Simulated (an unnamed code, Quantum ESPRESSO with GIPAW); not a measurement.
# KPF6: NMR parameters from first principles, part 2 of 2

The task is to compute the NMR parameters of KPF6 site by site.

Quantum ESPRESSO with GIPAW; PBEsol.

So far. Step 2 (Self-consistent run): It converged in 12 cycles to an estimated accuracy of 2e-12 Ry, on 6 irreducible k-points.

## 3. Magnetic response (continued)

Level of this step: DFT, PBEsol, plane-wave PAW (pslibrary 1.0.0 recipes), scalar-relativistic, GIPAW shieldings (Quantum ESPRESSO with GIPAW).

The f-sum rule is met to 0.018 of 51.2 (0.04 %). Converged shieldings require that this miss be small, but a small miss does not prove them. gipaw.x warns that with these symmetry operations the susceptibility and the shape term are unreliable; the other terms are not touched.

From the symmetric part of each tensor, with principal values σ11 ≤ σ22 ≤ σ33: σ_iso is their mean, the span is σ33 − σ11 and the skew 3(σ_iso − σ22)/span. (gipaw.x prints an anisotropy in another convention.)

```tsv
site	atom no.	atoms in cell	σ_iso (ppm)	span (ppm)	skew
K	1	1	1234.7	11.4	1.00
P	2	1	384.6	0.2	-
F	3	6	197.0	199.8	0.96
```

The macroscopic shape term is switched off. For a spherical sample the valence susceptibility of this run would add about 8 ppm to every site, a rough estimate, since the susceptibility converges slowly and lacks part of the PAW terms, above all in hexagonal and trigonal cells. Differences within the crystal don't depend on it, but shieldings of different compounds can't be compared to better than a few ppm without it.

An axis of order three or more runs through K and P, so two principal values coincide and the skew is ±1. In this run the largest span is that of F (site symmetry 1), with principal values 129.0, 133.2 and 328.8 ppm. On F the most shielded direction lies along its short bond to P: a field along the bond can't mix the bonding orbital with those across it, so the paramagnetic term is smallest there.

How the isotropic values are made up (ppm). The core part is that of the free atom's core; bare is the current of the smooth valence states; the last two are what the PAW spheres add to the diamagnetic and the paramagnetic current:

```tsv
site	core	bare	reconstruction, dia	reconstruction, para
K	1192.4	125.8	-3.5	-80.1
P	907.9	-37.1	-1.9	-484.2
F	305.8	73.1	43.2	-225.1
```

## 4. Quadrupolar couplings

39K has a quadrupole moment, which couples to the field gradient and broadens the lines. The gradient is a property of the ground-state density and needs no response; it is taken from a second code that counts the whole PAW charge. C_Q = eQV_zz/h, with Q = 0.0603 barn for 39K.

This step: DFT, PBEsol, plane-wave PAW, default files (PAW set soft_2), scalar-relativistic, field gradients (unnamed code), on the same atoms.

Contents of input.yaml:

```yaml
crystal:
  lattice:
    - [3.5592606287, 2.0549400821, 2.3275947582]
    - [-3.5592606287, 2.0549400821, 2.3275947582]
    - [0.0, -4.1098801642, 2.3275947582]
  atoms:
    - { symbol: K, position: [0.5, 0.5, 0.5] }
    - { symbol: P, position: [0.0, 0.0, 0.0] }
    - { symbol: F, position: [0.92406768, 0.2098151149, 0.2719771342] }
    - { symbol: F, position: [0.7280228658, 0.07593232, 0.7901848851] }
    - { symbol: F, position: [0.7901848851, 0.7280228658, 0.07593232] }
    - { symbol: F, position: [0.07593232, 0.7901848851, 0.7280228658] }
    - { symbol: F, position: [0.2098151149, 0.2719771342, 0.92406768] }
    - { symbol: F, position: [0.2719771342, 0.92406768, 0.2098151149] }
kpoints:
  mp_grid: { grid: [4, 4, 4] }
scf:
  occupations: { method: fixed }
hamiltonian:
  xc: pbesol
output:
  forces: false
  stress: false
  efg: { quadrupole_moments_barn: { K: 0.0603 } }
```

Launch:

```sh
$ dft run input.yaml --threads 4 --pin off --max-ram 8192MiB --backend cpu --events-out ev --progress --plain --runs-dir out
```

What it wrote:

```text
[... set-up, SCF cycles and energies left out ...]
--- PAW observables at the nuclei: V_zz in 10²¹ V/m², potentials from the cell's mean, atoms counted from 1 ---
  atom   1  K  V_zz =    +0.112915   η = 0.0000   by run symmetry: allowed   C_q = +0.1646 MHz
  atom   2  P  V_zz =    -0.043498   η = 0.0000   by run symmetry: allowed
  atom   3  F  V_zz =   +18.791850   η = 0.0906   by run symmetry: allowed
  atom   4  F  V_zz =   +18.791850   η = 0.0906   by run symmetry: allowed
  atom   5  F  V_zz =   +18.791850   η = 0.0906   by run symmetry: allowed
  atom   6  F  V_zz =   +18.791850   η = 0.0906   by run symmetry: allowed
  atom   7  F  V_zz =   +18.791850   η = 0.0906   by run symmetry: allowed
  atom   8  F  V_zz =   +18.791850   η = 0.0906   by run symmetry: allowed
[the lines on potentials at the nuclei are left out]
```

The job ended after 0.81 s (4 threads of Intel Xeon Platinum 8488C (Sapphire Rapids), shared host; peak memory 0.49 GiB; 2.2 s of CPU time).

gipaw.x (job efg) gives them too; on PAW files it lacks the augmentation charge of neighbouring atoms. V_zz in 10²¹ V/m²:

```tsv
site	unnamed code	gipaw.x	η_Q, first	η_Q, second
K	0.113	0.227	0.00	0.00
P	-0.043	-0.143	0.00	0.00
F	18.792	19.099	0.09	0.07
```

Among gradients over 0.05 the ratio is farthest from one on P, by 228 %; the first column is used below.

Among nuclei of half-integer spin the second-order effect is largest for 39K on K (spin 3/2, C_Q 0.16 MHz): at 9.4 T it moves the centre of gravity of the MAS line by -1.9 ppm from δ_iso, and by a quarter of that at twice the field, by δ_Q = −(3/40)(C_Q/ν0)²(1 + η²/3)[I(I+1) − 3/4]/[I²(2I−1)²] × 10⁶ ppm with ν0 = 18.7 MHz.

## 5. Sites, surroundings and shifts

Covalently bonded atoms count as neighbours within 1.18 times the sum of their radii. Otherwise a cation's neighbours lie within 1.2 times its shortest bond (1.3 for large cations, each anion's radius taken off where they differ), and an anion's are the cations that count it.

```tsv
site	atom no.	atoms in cell	surroundings	bonds (Å)	σ_iso (ppm)	C_Q (MHz)	η_Q
K	1	1	KF12	2.82 to 2.87	1234.7	0.16	0.00
P	2	1	PF6	1.624	384.6	-	-
F	3	6	bound to PK2	1.62 to 2.87	197.0	-	-
```

Simulated spectrum: 19F MAS at 100 kHz, 23.5 T (941.8 MHz), lines broadened by 2 ppm; the axis counts ppm from the isotropic position of F, as −Δσ; rigid lattice, with dipolar and J couplings left out. Its lines over 1.5 % of the strongest:

```tsv
offset (ppm)	area
106.2	0.13
0.0	1.00
-106.2	0.09
-212.4	0.03
```

Spinning sidebands lie 106.2 ppm apart.

Simulated spectrum: 39K fast MAS, 7.05 T (14.0 MHz), central transition to second order, lines broadened by 3 ppm; the axis counts ppm from the isotropic position of K, as −Δσ; rigid lattice, with dipolar and J couplings and satellite transitions left out.

offset (ppm), intensity and a bar:
```
     11.1       0.00 
     10.1       0.00 
      9.1       0.01 
      8.1       0.01 
      7.2       0.01 
      6.2       0.01 
      5.2       0.01 
      4.3       0.02 
      3.3       0.02 #
      2.3       0.04 #
      1.4       0.09 ###
      0.4       0.24 #######
     -0.6       0.56 #################
     -1.6       0.89 ###########################
     -2.5       1.00 ##############################
     -2.7       1.00 ##############################
     -3.5       0.98 #############################
     -4.5       0.90 ###########################
     -5.4       0.73 ######################
     -6.4       0.45 #############
     -7.4       0.23 #######
     -8.3       0.13 ####
     -9.3       0.06 ##
    -10.3       0.03 #
    -11.3       0.02 #
    -12.2       0.01 
    -13.2       0.01 
    -14.2       0.01 
    -15.1       0.01 
    -16.1       0.01 
    -17.1       0.00 
    -18.0       0.00 
    -19.0       0.00 
    -20.0       0.00 
    -20.9       0.00
```

Most prominent maxima (ppm: height): -2.7: 1.00.

## 6. Summary of results

| Property | Result |
| --- | --- |
| 31P shielding without shape term | 384.6 ppm |
| 19F shielding without shape term | 197.0 ppm |
| 39K shielding without shape term | 1234.7 ppm |
| 39K size of C_Q | 0.16 MHz |

In words: 31P has one site (PF6), with isotropic shielding 384.6 ppm (shape term left out). A shift needs a reference, δ = σ_ref − σ, fixed on measured compounds; for 31P of this kind at this level too few were at hand, or they scattered too widely about a line, so none is given. No sound run at another cutoff or mesh is at hand, so convergence rests on the f-sum rule and on experience with these files. Groups such as PF6 often reorient fast at room temperature, which averages anisotropies and couplings that this rigid-lattice calculation keeps whole. This build of gipaw.x prints that it is not audited and that its numbers are no references by themselves. It also reports spline_ps as false although the input sets it; why was not traced.

[Banner, clock, file and message-heading lines were taken out of the pw.x and gipaw.x logs.]

[Logs are printed without paths, hosts, clocks, repeated set-up lines and the standing remarks that a program may print on its own settings, such as how far it seeks lower states.]

[Hosts, paths, dates, database ids (printed as entryN), source tags and the programs' standing remarks are cut or masked in the printed files.]

[Where no reference line passes its bar on scatter, no shift is given, so a measured shift of this compound may stand uncompared.]

[This study's Quantum ESPRESSO runs used a patched development version (8.0dev).]
